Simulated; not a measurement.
# Co_Li (+1) in a 54-atom cell of LiF (Fm-3m), part 2 of 2

Aim: the structure, spin and electronic states of Co_Li in LiF (Fm-3m) with charge +1. The model is a cell of 54 host atoms with 1 Li taken out and 1 Co put in.

Plane-wave PAW DFT, PBEsol; relaxation and single points of a defect supercell at fixed charge in a uniform background.

So far: The starting structure; Geometry, PBEsol.

## Step 3: Levels and charges at this geometry

Level of this step: plane-wave PAW DFT, PBEsol; single point of a charged defect supercell on the structure relaxed with PBEsol; PAW set soft_1.

Defect states can disperse in a cell of this size, so the energy is taken again at a 2×2×2 shifted mesh, on the relaxed structure. This run also reports how far each state near the gap is spread, and the spin density at the nuclei.

The sampling is now a 2×2×2 shifted mesh.

qp1_M1.point/input.yaml

```yaml
crystal:
  checkpoint: "../qp1_M1.relax_smeared.run"
  host: checkpoint
total_charge: 1
basis:
  ecutwfc: 420
  xc_grid: 2
hamiltonian:
  xc: pbesol
  pseudopotentials: { kind: paw, paw: { folder: soft_1 }, xc_functional: pbe }
kpoints:
  mp_grid: { grid: [2, 2, 2], shift: [0.5, 0.5, 0.5] }
magnetization:
  spin_polarized: true
  initial_magnetization: 1
  spin_locking: { lock_magnetization: hard }
scf:
  occupations: { method: fermi_dirac, width: 0.01 }
  max_iter: 80
output:
  forces: true
  eigenvalues: true
  charged_corrections:
    epsilon: 2.09
    static_epsilon: 9.46
    defect_position: [0.666667, 0.666667, 0.333333]
  eigenstates: { localisation: true }
  populations: true
  efg: {}
  band_densities: [{ bands: [v1, v1] }, { bands: [c1, c1] }]
  write_density: true
  write_potential: true
  volumetric_format: npy
checkpoint:
  read: "../qp1_M1.relax_smeared.run"
  write: "../qp1_M1.point.run"
  compress: false
  write_wavefunctions: false
  write_every: 100000
```

Launch:

```
$ dft run input.yaml --threads 4 --pin off --max-ram 7536MiB --backend cpu --events-out ev --progress --plain --runs-dir out
```

Numbers of over 12 decimals in the logs are rounded to 6 here.

What it wrote:

```text
[...]
crystal.checkpoint: the structure is that of <dir>, a `relax` run, at its step 12: its result, under pbesol at a charge of 1 e; 54 atoms read, 1 with a starting moment; crystal.structure_sha256 for this input is
[...]
Crystal: 54 atoms, lattice volume = 434.138 Å³
Basis set: ecut = 420 eV, 8441 PW (Γ), exchange–correlation on 120×120×120 points (8 copies of the dense FFT grid, shifted against one another)
Bands: 196, of which v1, the nominal top of the filled ones, is band 142 counted from 1 (141 counted from 0)
Symmetry: 1 space group operations
[...]
k-points: 4 of 8 (time reversal used)
[...]
Stability of the state it starts from, as read at its close in the collinear treatment: not read negative (Ritz values of 1 − χ₀K, real part plus size of imaginary part, from 0.41 to 0.43, by its mixing steps under no symmetry); [...]
Starting moments: Σ|m| = 1 μB on 1 of 54 sites; this step starts from the density that it was given
[...]
iter 1 solved again at ethr=6.67e-7 eV; its pass at ethr=3.10e-3 eV (dr2=1.89e-3 eV) is discarded
SCF iter   1: F=—  HF=-32067.185947 eV  |F-HF|=—  |Δ(HF+E_count)|=         —  Δρ=4.62e-4 (↑4.62e-4 ↓4.25e-4)  dr2=2.11e-3  dr2_m=3.10e-5  M=1.000 μB ∫|m|=1.283 μB  β_m=0.30  ethr=6.67e-7  ⟨swp⟩=14.2  Hψ=15599  notcnv=0  defer=19
[...]
spin=Collinear: Resta preconditioning applied to the charge; magnetization (m = ρ↑ − ρ↓) channel mixes plain (no charge-response kernel on spin).
SCF iter   2: F=—  HF=-32067.185475 eV  |F-HF|=—  |Δ(HF+E_count)|=   4.72e-4  Δρ=2.31e-4 (↑2.31e-4 ↓2.01e-4)  dr2=4.38e-4  dr2_m=1.73e-5  M=1.000 μB ∫|m|=1.283 μB  β_m=0.41  ethr=6.67e-7  ⟨swp⟩=3.6  Hψ=2464  notcnv=0  defer=13
[...]
SCF iter  10: F=-32067.186040 eV  HF=-32067.186040 eV  |F-HF|=2.04e-8  |Δ(HF+E_count)|=   1.28e-7  Δρ=1.98e-6 (↑1.98e-6 ↓1.79e-6)  dr2=2.78e-8  dr2_m=2.73e-9  M=1.000 μB ∫|m|=1.283 μB  ethr=2.43e-11  ⟨swp⟩=8.0  Hψ=8318  notcnv=0
SCF 1 converged in 10 iterations: F = -32067.186040 eV  dr2 = 2.78e-8
[...]
SCF converged after 10 iterations
[...]
Magnetization: 1.0000 μB (142.0000 up, 141.0000 down)
Absolute magnetization: 1.4686 μB (∫|ρ↑−ρ↓|, with the PAW one-centre terms)
[...]
Per-site moments (μB) at R_I (Å): [(0.0003288, 0.813245), (0.000126295, 0.807790), (-1.940247254372945e-6, 0.826884), [... 51 left out ...]
Free energy (F): -32067.186040 eV
[...]
Internal energy: -32067.186040 eV  (E = F + TS)
E sigma→0 (E₀):  -32067.186040 eV
Fermi energy:    5.229288 (↑ 5.166487, ↓ 5.575517) eV
[...]
--- Forces (eV/Å), atoms counted from 1 ---
  atom   1  Li    -0.00388500     0.00095700     0.00453686
  atom   2  F     -0.00213741    -0.00211234    -0.00038576
  [... 25 atoms left out ...]
  atom  28  F     -0.00782088     0.00011821    -0.00650046
  [... 3 atoms left out ...]
  atom  32  F     -0.00153325     0.00831031     0.00513041
  atom  33  Li     0.00185932     0.00069041    -0.00264355
  atom  34  F      0.02270285     0.00614900     0.00918264
  [... 9 atoms left out ...]
  atom  44  F     -0.01983647    -0.00507118    -0.00900186
  atom  45  Li     0.00363470     0.00084207     0.00110177
  atom  46  F      0.00023113    -0.00689075    -0.00221520
  [... 2 atoms left out ...]
  atom  49  Li     0.00313046     0.00068942     0.00087737
  atom  50  F      0.00678284    -0.00182472     0.00984305
  atom  51  Co     0.00307402     0.00011249    -0.00392102
  [... 3 atoms left out ...]
  max |Σ_I F_I| component: 2.53e-7 eV/Å
--- PAW observables at the nuclei: V_zz in 10²¹ V/m², potentials from the cell's mean, atoms counted from 1 ---
  [... 54 lines on atoms farther from the defect left out ...]
  atom  28  F  V_zz =    +6.921097   η = 0.0598   by run symmetry: allowed
            electrostatic potential = -734.344544 V   contact ρ = 3115.506802 e/Å³   contact ρ_s (e/Å³): all electrons +0.193138, valence +0.226367
  [... 6 lines on atoms farther from the defect left out ...]
  atom  32  F  V_zz =    +4.563773   η = 0.0707   by run symmetry: allowed
[...]
atom  33  Li V_zz =    +0.042696   η = 0.7504   by run symmetry: allowed
[...]
atom  34  F  V_zz =    +8.620568   η = 0.0069   by run symmetry: allowed
[...]
atom  44  F  V_zz =    +8.624077   η = 0.0074   by run symmetry: allowed
[...]
atom  45  Li V_zz =    -0.045600   η = 0.5613   by run symmetry: allowed
[...]
atom  46  F  V_zz =    +4.564147   η = 0.0702   by run symmetry: allowed
[...]
atom  49  Li V_zz =    +0.044322   η = 0.8107   by run symmetry: allowed
[...]
atom  50  F  V_zz =    +6.924604   η = 0.0602   by run symmetry: allowed
[...]
atom  51  Co V_zz =    -8.722987   η = 0.3906   by run symmetry: allowed
[...]
--- Charged-cell corrections in eV (Makov–Payne, q = +1.000 e, ε = 2.090 of the electrons, 9.460 with the ions) ---
[...]
E_corr1          = +1.314032  (monopole, q²α_M/2εL)
  F Makov-Payne    = n/a  (the rows are of the electrons' constant alone; dft place-levels tells what screens the charge)
[...]
--- Band table (eV; the first three rows and the last of 8) ---
[...]
[... further k-points left out ...]
--- Löwdin populations: 54 sites ---
  site symbol       q [e]    m [muB]
     0     Li      2.2158     0.0004
     1      F      7.7172     0.0001
  [... 25 atoms left out ...]
    27      F      7.6374     0.0157
  [... 3 atoms left out ...]
    31      F      7.6674     0.0431
    32     Li      2.2211    -0.0000
    33      F      7.6181    -0.0060
  [... 9 atoms left out ...]
    43      F      7.6182    -0.0060
    44     Li      2.2203     0.0000
    45      F      7.6674     0.0431
  [... 2 atoms left out ...]
    48     Li      2.2208    -0.0000
    49      F      7.6373     0.0157
    50     Co     15.8329     0.8918
  [... 3 atoms left out ...]
  spilling = 0.005572 (of n_electrons = 283.000000)
--- Band densities, each state counted as filled ---
  window                                       electrons  max residual (eV)  cut levels
  bands: [v1, v1]                    1.000000 + 1.000000             6.0e-5           0
  bands: [c1, c1]                    1.000000 + 1.000000             7.5e-5           0
```

It took 1.9 min on 4 threads of Arm Neoverse V1, shared host; peak memory 2 GiB.

Under PBEsol at a 2×2×2 shifted mesh the largest force component on this structure is 0.02 eV/Å.

From eigenstates.tsv, first k-point; energies on the run's zero. The participation number counts the atoms that a state is spread over, of 54; bands count from 0.

```csv
spin,band,energy (eV),occupation,participation,largest share on,share
down,135,1.311,1.00,15.3,F24,0.09
down,136,1.382,1.00,22.3,F6,0.06
down,137,1.392,1.00,20.9,F52,0.07
down,138,4.721,1.00,1.3,Co51,0.87
down,139,4.770,1.00,1.3,Co51,0.87
down,140,4.923,1.00,1.3,Co51,0.88
down,141,6.235,0.00,1.5,Co51,0.80
down,142,6.853,0.00,1.4,Co51,0.83
down,143,10.249,0.00,31.8,Co51,0.10
down,144,11.527,0.00,47.7,Co51,0.04
down,145,11.977,0.00,47.6,F6,0.04
up,136,1.381,1.00,22.1,F6,0.06
up,137,1.391,1.00,20.8,F22,0.07
up,138,4.198,1.00,1.3,Co51,0.87
up,139,4.283,1.00,1.4,Co51,0.86
up,140,4.416,1.00,1.3,Co51,0.88
up,141,4.807,1.00,1.6,Co51,0.77
up,142,5.541,0.00,1.6,Co51,0.79
up,143,10.207,0.00,30.0,Co51,0.11
up,144,11.512,0.00,47.4,Co51,0.04
up,145,11.968,0.00,47.4,F6,0.04
up,146,12.120,0.00,43.1,F34,0.05
```

Under PBEsol at the first k-point of a 2×2×2 shifted mesh, the highest filled state is spin down, spread over 1 of 54 atoms, and the lowest empty one, 0.62 eV above it, is spin up, spread over 2 of 54 atoms.

Löwdin populations of the atoms near the centre, and their excess over far atoms of the same element, which can also hold differences between inequivalent host sites (the log counts sites from 0):

```csv
atom,distance from the centre (Å),electrons,excess
Co51,0.00,15.833,-
F44,1.92,7.618,-0.099
F34,1.92,7.618,-0.099
F28,1.96,7.637,-0.080
F50,1.97,7.637,-0.080
F32,2.06,7.667,-0.050
F46,2.06,7.667,-0.050
Li45,2.90,2.220,0.003
```

The largest moments in the atoms' spheres: Co51 0.84, F46 0.04, F32 0.04, F28 0.01, F50 0.01, F34 -0.01 μB.

Isotropic hyperfine couplings from the contact spin densities (Fermi contact term with core polarisation, no dipolar part), the largest:

```csv
atom,isotope,distance from the centre (Å),contact spin density (e/Å³),A (MHz)
F46,19F,2.06,0.460,286.7
F32,19F,2.06,0.460,286.5
Co51,59Co,0.00,-1.04,-162.5
F28,19F,1.96,0.193,120.4
F50,19F,1.97,0.193,120.3
F34,19F,1.92,0.0249,15.5
F44,19F,1.92,0.0248,15.5
F14,19F,4.47,0.00553,3.4
F10,19F,4.46,0.00550,3.4
Li11,7Li,4.04,0.00656,1.7
```

Spin density in the ac plane at fractional y = 0.667, through the centre, with atoms of Li and Co within 0.45 Å of it.

Ten even steps from '_' (-0.3 e/Å³) to '@' (2.0 e/Å³), each cell a mean:
```
................................................
................................................
................................................
................................................
................................................
................................................
................................................
................................................
................................................
................................................
................................................
................................................
................................................
................................................
..............................====..............
..........................____**@@..__..........
..............................--##--__..........
................................::..............
................................................
................................................
................................................
................................................
................................................
................................................
```
Columns run along a (8.5 Å), rows up along c (8.5 Å). Atoms in or near the plane, at fractional coordinates: Li at (0.01, 0.99), Li at (0.01, 0.34), Li at (0.00, 0.67), Li at (0.33, 0.00), Li at (0.33, 0.33), Li at (0.33, 0.67), Li at (0.66, 0.99), Co at (0.67, 0.33), Li at (0.67, 0.67).

Valence density in the ac plane at fractional y = 0.667, through the centre, with atoms of Li and Co within 0.45 Å of it. It is the smooth field of the valence electrons, not physical close to the nuclei.

Values in e/Å³, 13 rows by 16 columns, each cell a mean:
```
 4  1  0  0  0  3  1  0  0  0  2  2  0  0  0  1
 0  0  0  0  0  0  0  0  0  0  0  0  0  0  0  0
 0  0  0  0  0  0  0  0  0  0  0  0  0  0  0  0
 2  0  0  0  2  3  0  0  0  0  3  1  0  0  0  2
 5  1  0  0  1  4  1  0  0  0  3  3  0  0  0  2
 0  0  0  0  0  0  0  0  0  0  0  0  0  0  0  0
 0  0  0  0  0  0  0  0  0  0  0  0  0  0  0  0
 1  0  0  0  1  1  0  0  0  2  6  2  0  0  0  1
 6  1  0  0  2  6  1  0  0  3 26 18  1  0  0  2
 1  0  0  0  0  1  0  0  0  0  3  6  1  0  0  0
 0  0  0  0  0  0  0  0  0  0  0  0  0  0  0  0
 0  0  0  0  0  0  0  0  0  0  0  0  0  0  0  0
 3  0  0  0  1  5  1  0  0  0  4  1  0  0  0  2
```
Columns run along a (8.5 Å), rows up along c (8.5 Å). Atoms in or near the plane, at fractional coordinates: Li at (0.01, 0.99), Li at (0.01, 0.34), Li at (0.00, 0.67), Li at (0.33, 0.00), Li at (0.33, 0.33), Li at (0.33, 0.67), Li at (0.66, 0.99), Co at (0.67, 0.33), Li at (0.67, 0.67).

Electrostatic potential energy in the ac plane at fractional y = 0.667, through the centre, with atoms of Li and Co within 0.45 Å of it. With pseudopotentials it is smooth inside the atoms' cores, unlike the true potential.

Ten even steps from '0' (-34 eV) to '9' (8 eV), each cell a mean:
```
026999841279997313799984
547999986579999755799998
888999999899999988899999
999999999999999999999999
999999999999999999999999
899998668999997679999977
479998423799985236999852
048998510489996103899961
137999741379998523799984
557999986689999866799998
989999999999999999999999
999999999999999999999999
999999999999987789999999
899998778999862148999987
379998434899850002899863
037998500589960000489962
126999731379984000179985
657999975589998300279998
989999999899999865689999
999999999999999999999999
999999999999999999999999
899999778999998789999987
479998534799985358999963
038999510489995115899961
```
Columns run along a (8.5 Å; values clipped at the 3rd and 97th percentile), rows up along c (8.5 Å). Atoms in or near the plane, at fractional coordinates: Li at (0.01, 0.99), Li at (0.01, 0.34), Li at (0.00, 0.67), Li at (0.33, 0.00), Li at (0.33, 0.33), Li at (0.33, 0.67), Li at (0.66, 0.99), Co at (0.67, 0.33), Li at (0.67, 0.67).

From the caveats of place-levels on the PBEsol run of this state at a 2×2×2 shifted mesh, each cut to its opening words:

- charge +1 (1 μB): its alignment with the host at atomic sites is doubtful: the cell is too small to show whether the defect's potential has decayed: take a larger one

## Step 4: Outcome

```json
{
  "charge": "+1",
  "total moment": "1.00 μB, locked in the input",
  "energy over the lowest state of this charge, uncorrected": "0.52 eV",
  "energy gained in the first finished relaxation of this state as set up": "0.59 eV, from the randomly displaced start",
  "largest displacement from the ideal sites": "0.09 Å",
  "neighbours of Co51": "F 1.92, F 1.92, F 1.96, F 1.96, F 2.06, F 2.06 Å",
  "correction by place-levels, image charge and alignment (PBEsol)": "0.70 eV",
  "move of Co51 off its site": "0.00 Å",
  "highest filled state at the first k-point": "spin down, spread over 1 of 54 atoms",
  "lowest empty state at the first k-point": "0.62 eV above it, spin up, spread over 2 of 54 atoms",
  "largest moment in an atom's sphere": "0.84 μB on Co51",
  "largest contact hyperfine coupling": "287 MHz (19F, F46)"
}
```

**Reading.** At charge +1 the cell relaxes by 0.59 eV from its start (a figure that depends in part on that start) in its first finished relaxation; after the last one (PBEsol) atoms stand up to 0.09 Å from the ideal sites; at the first k-point the highest filled state is spread over 1 of 54 atoms and the lowest empty one lies 0.62 eV above it. place-levels (PBEsol) holds charge +1 at 3 μB (lowest) and 1 μB (0.50 eV over the lowest), and puts (+2/+1) at 1.93 eV and (+1/0) at 4.78 eV above the valence top, with a gap of 9.06 eV. Another run of this charge, with another spin or start, lies 0.52 eV lower under PBEsol at a 2×2×2 shifted mesh, so this is not the ground state. The energy fell by 0.588 eV from the randomly displaced start; against the sites as typed, F34 ends farthest off, by 0.09 Å, once the mean shift is taken out. Fixed occupations did not converge here, and a width of 0.01 eV did. Keep in mind: the images are only 8.5 Å apart; PBEsol makes the gap too small and tends to spread out bound carriers.

[Logs are printed without paths, hosts, clocks, repeated set-up lines and the standing remarks that a program may print on its own settings, such as how far it seeks lower states.]

[Hosts, paths, dates, database ids (printed as entryN), source tags and the programs' standing remarks are cut or masked in the printed files.]

[A defect's name tells the site on which it was built; relaxed atoms can leave that site.]

[For some hosts the program warned that the k-mesh of the response run may be too coarse for force constants and the static dielectric constant; such warnings are not shown here.]
